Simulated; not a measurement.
## GaS (layers cut from the bulk crystal): the gap up the ladder of methods

Wanted: a ladder of band gaps for GaS (layers cut from the bulk crystal), cheapest first.

Calculated with an electronic-structure code; density functionals, hybrids and G0W0, plane waves, PAW.

This is a report of a sequence of runs, with most program output left out.

**1. The structure**

The cell holds 12 atoms: 6 S and 6 Ga. Its edges and angles: a = 3.547 Å, b = 3.547 Å, c = 62.400 Å, α = 90.0°, β = 90.0°, γ = 120.0°. It derives from GaS. Regions: layer 1, 4 atoms (2 S and 2 Ga); layer 2, 4 atoms (2 S and 2 Ga); layer 3, 4 atoms (2 S and 2 Ga). Vacuum lies along c.

As a file:

```cif
data_structure
_symmetry_space_group_name_H-M 'P 1'
_symmetry_Int_Tables_number 1
_cell_length_a 3.5467
_cell_length_b 3.5467
_cell_length_c 62.4000
_cell_angle_alpha 90.000
_cell_angle_beta 90.000
_cell_angle_gamma 120.000
_cell_volume 679.77
loop_
_atom_site_label
_atom_site_type_symbol
_atom_site_fract_x
_atom_site_fract_y
_atom_site_fract_z
_atom_site_occupancy
S1 S 0.76195 0.23805 0.34310 1
Ga2 Ga 0.09528 0.90472 0.36059 1
Ga3 Ga 0.09528 0.90472 0.39935 1
S4 S 0.42862 0.57138 0.41677 1
S5 S 0.09528 0.90472 0.46323 1
Ga6 Ga 0.42862 0.57138 0.48064 1
Ga7 Ga 0.42862 0.57138 0.51936 1
S8 S 0.76195 0.23805 0.53677 1
S9 S 0.42862 0.57138 0.58323 1
Ga10 Ga 0.76195 0.23805 0.60065 1
Ga11 Ga 0.76195 0.23805 0.63941 1
S12 S 0.09528 0.90472 0.65690 1
```

The structure was relaxed with PBEsol-D3(BJ). At the settings of the band run the largest force is still 0.06 eV/Å. The runs that relaxed it are not among those shown. The Coulomb interaction is cut off across the vacuum.

**2. PBEsol on the 6×6×1 mesh**

The cheap functional maps the bands first; the places of the edges decide which points the dearer methods must see.

This step: DFT, PBEsol, plane waves, PAW; PAW set soft_1.

Contents of input.yaml:

```yaml
crystal:
  lattice:
    - [3.546682713, 0.0, 0.0]
    - [-1.7733413565, 3.0715173286, 0.0]
    - [0.0, 0.0, 62.4]
  atoms:
    - { symbol: S, position: [0.7619484633, 0.2380515367, 0.3430951414] }
    - { symbol: Ga, position: [0.0952817967, 0.9047182033, 0.3605899108] }
    - { symbol: Ga, position: [0.0952817967, 0.9047182033, 0.3993450493] }
    - { symbol: S, position: [0.42861513, 0.57138487, 0.4167688374] }
    - { symbol: S, position: [0.0952817967, 0.9047182033, 0.4632250807] }
    - { symbol: Ga, position: [0.42861513, 0.57138487, 0.4806389071] }
    - { symbol: Ga, position: [0.42861513, 0.57138487, 0.5193610929] }
    - { symbol: S, position: [0.7619484633, 0.2380515367, 0.5367749193] }
    - { symbol: S, position: [0.42861513, 0.57138487, 0.5832311626] }
    - { symbol: Ga, position: [0.7619484633, 0.2380515367, 0.6006549507] }
    - { symbol: Ga, position: [0.7619484633, 0.2380515367, 0.6394100892] }
    - { symbol: S, position: [0.0952817967, 0.9047182033, 0.6569048586] }
  periodic: [true, true, false]
kpoints:
  mp_grid: { grid: [6, 6, 1] }
  band_path:
    path:
      - [0, 0, 0]
      - [0.5, 0, 0]
      - [0.3333333333333, 0.3333333333333, 0]
      - [0, 0, 0]
    npoints: 10
hamiltonian:
  xc: pbesol
  pseudopotentials: { kind: paw, paw: { folder: soft_1 }, xc_functional: pbe }
scf:
  occupations: { method: fermi_dirac, width: 0.02 }
  n_extra_bands: 8
output:
  eigenvalues: true
  forces: true
  stress: true
  write_density: true
  write_potential: true
  elf: true
  volumetric_format: npy
```

On the command line:

```
$ dft run input.yaml --threads 4 --pin off --max-ram 17510MiB --backend cpu --events-out ev --progress --plain --runs-dir out
```

It took 19 s on 4 threads of Arm Neoverse V2, shared host; peak memory 1.6 GiB; 74 s of CPU time.

Numbers from this step:

* filled bands: 57
* gap: 1.733 eV
* valence top at: k = (0.033, 0.033, 0.000)
* conduction bottom at: M
* least direct gap: 1.953 eV
* cell height: 62.40 Å
* thickness between outer atoms: 19.58 Å
* ionisation potential (top face): 5.660 eV
* electron affinity (top face): 3.927 eV

The gap is indirect, with the least direct gap 0.22 eV higher.

**3. PBEsol+SOC on the 6×6×1 mesh**

Spin-orbit coupling can split or shift the edges; a non-collinear run measures by how much.

This step: DFT, PBEsol with spin-orbit coupling, plane waves, PAW; PAW set soft_1.

input.yaml, as its differences from that of step 2:

```diff
@@ -23,13 +23,16 @@
     path:
-      - [0, 0, 0]
-      - [0.5, 0, 0]
-      - [0.3333333333333, 0.3333333333333, 0]
-      - [0, 0, 0]
-    npoints: 10
+      - [0.0, 0.0, 0.0]
+      - [0.5, 0.0, 0.0]
+      - [0.3333333333, 0.3333333333, 0.0]
+      - [0.0333333333, 0.0333333333, 0.0]
+    npoints: 1
 hamiltonian:
   xc: pbesol
-  pseudopotentials: { kind: paw, paw: { folder: soft_1 }, xc_functional: pbe }
+  pseudopotentials: { kind: paw_fr, paw: { folder: soft_1 }, xc_functional: pbe }
 scf:
-  occupations: { method: fermi_dirac, width: 0.02 }
-  n_extra_bands: 8
+  occupations: { method: fixed }
+  n_extra_bands: 16
+magnetization:
+  noncollinear: true
+  spin_orbit: true
 output:
@@ -38,5 +41 @@
   stress: true
-  write_density: true
-  write_potential: true
-  elf: true
-  volumetric_format: npy
```

The job ended after 1.8 min (4 threads; peak memory 4.8 GiB).

Numbers from this step:

```
gap                             : 1.731 eV
valence top at                  : k = (0.033, 0.033, 0.000)
conduction bottom at            : M
least direct gap                : 1.952 eV
cell height                     : 62.40 Å
thickness between outer atoms   : 19.58 Å
ionisation potential (top face) : 5.658 eV
electron affinity (top face)    : 3.927 eV
```

The gap is that of PBEsol.

**4. HSE06 on the 6×6×1 mesh**

The screened hybrid is the usual rung above semilocal functionals: a quarter of exact exchange, cut off beyond a few ångström.

This step: DFT, HSE06, plane waves, PAW; PAW set soft_1.

input.yaml, as its differences from that of step 3:

```diff
@@ -29,13 +29,8 @@
 hamiltonian:
-  xc: pbesol
-  pseudopotentials: { kind: paw_fr, paw: { folder: soft_1 }, xc_functional: pbe }
+  xc: hse06
+  pseudopotentials: { kind: paw, paw: { folder: soft_1 } }
 scf:
   occupations: { method: fixed }
-  n_extra_bands: 16
-magnetization:
-  noncollinear: true
-  spin_orbit: true
+  n_extra_bands: 8
 output:
   eigenvalues: true
-  forces: true
-  stress: true
```

It took 7.6 min on 4 threads; peak memory 13 GiB.

Numbers from this step:

```yaml
gap: 2.534 eV
valence_top_at: Γ
conduction_bottom_at: M
least_direct_gap: 3.046 eV
ionisation_potential_top_face: 6.214 eV
electron_affinity_top_face: 3.679 eV
```

The gap stands +0.80 eV against PBEsol.

**5. G0W0@PBEsol, 6×6×1 mesh, 545 empty bands, screening to 50 eV, PAW set soft_1 files**

Now the one-shot GW correction: screening in the RPA, then the self-energy of the levels asked for. This step takes PAW set soft_1 files.

This step: G0W0 on PBEsol, plane waves, PAW; PAW set soft_1.

input.yaml, as its differences from that of step 4:

```diff
@@ -21,16 +21,13 @@
   mp_grid: { grid: [6, 6, 1] }
-  band_path:
-    path:
-      - [0.0, 0.0, 0.0]
-      - [0.5, 0.0, 0.0]
-      - [0.3333333333, 0.3333333333, 0.0]
-      - [0.0333333333, 0.0333333333, 0.0]
-    npoints: 1
 hamiltonian:
-  xc: hse06
-  pseudopotentials: { kind: paw, paw: { folder: soft_1 } }
+  xc: pbesol
+  pseudopotentials: { kind: paw, paw: { folder: soft_1 }, xc_functional: pbe }
 scf:
   occupations: { method: fixed }
-  n_extra_bands: 8
-output:
-  eigenvalues: true
+  convergence: { dr2_threshold: 1.0e-10 }
+gw:
+  n_empty_bands: 545
+  ecut_chi: 50.0
+  qp_bands: [v4, c4]
+  qp_kpoints: band_edges
+  screening: { model: contour_deformation }
```

Elapsed: 14 min, on 4 threads; peak memory 5.8 GiB.

This step gave:

```yaml
bands_summed: 602
plane_waves_in_the_screening_matrix: 515
g0w0_gap_on_the_mesh: 2.534 eV
k_of_the_valence_top: 0, 0, 0
k_of_the_conduction_bottom: 0, -0.5, 0
starting_gap_on_the_mesh: 1.740 eV
least_direct_g0w0_gap_on_the_computed_points: 3.155 eV
```

The gap on the mesh goes from 1.74 eV to 2.53 eV, a correction of +0.79 eV. Between the two edge states, bare exchange in place of the xc potential would open the gap by 5.68 eV, and correlation takes back 4.88 eV.

**6. All levels together**

Times are wall times on 4 threads of Arm Neoverse V2, shared host, good to a factor of about two. G0W0 rows are gaps on the mesh, lowered by the amount that the mesh misses the start's edges, a rough step that assumes the same correction there, and left as they are where G0W0 moved an edge. Each GW time includes its own self-consistent start, and the row with a band path holds that path's cost.

```
      level   mesh  empty bands, cutoff  gap (eV)  least direct gap (eV)     time
     PBEsol  6×6×1                    -      1.73                   1.95     19 s
 PBEsol+SOC  6×6×1                    -      1.73                   1.95  1.8 min
      HSE06  6×6×1                    -      2.53                   3.05  7.6 min
G0W0@PBEsol  6×6×1           545, 50 eV      2.53                      -   14 min
```

**7. Results**

```json
{
  "PBEsol": "1.73 eV",
  "PBEsol+SOC": "1.73 eV",
  "HSE06": "2.53 eV",
  "G0W0@PBEsol": "2.53 eV (602 bands)",
  "how G0W0 is read": "gap on the mesh, lowered by the amount that the mesh misses the start's edges, a rough step that assumes the same correction there",
  "known limits": "not at the basis limit; coarse mesh for a sheet; no spin-orbit coupling"
}
```

What this shows: The lowest rung within 0.25 eV of G0W0@PBEsol is HSE06 (2.53 eV). Of the functionals, HSE06 lies nearest G0W0@PBEsol (+0.01 eV). Spin-orbit coupling changes the PBEsol gap by −0.001 eV; only rows marked SOC hold it. Bands and cutoff are finite, so the gap is not at the basis limit. The miss can reach some tenths of an eV and take either sign; the mesh is an error of its own. The mesh in the plane is coarse for a sheet; gap and any exciton binding can still move on denser ones.

[Paths, hosts, dates, memory and timing lines, banners, echoed tables and standing remarks are left out of the program output.]

[Logs are printed without paths, hosts, clocks, repeated set-up lines and the standing remarks that a program may print on its own settings, such as how far it seeks lower states.]

[Runs of the session that timed out or met a known fault of the program may be left out.]

[Cells called generated may have been cut or substituted from an entry of the Crystallography Open Database or the Materials Project.]

[Hosts, paths, dates, database ids (printed as entryN), source tags and the programs' standing remarks are cut or masked in the printed files.]
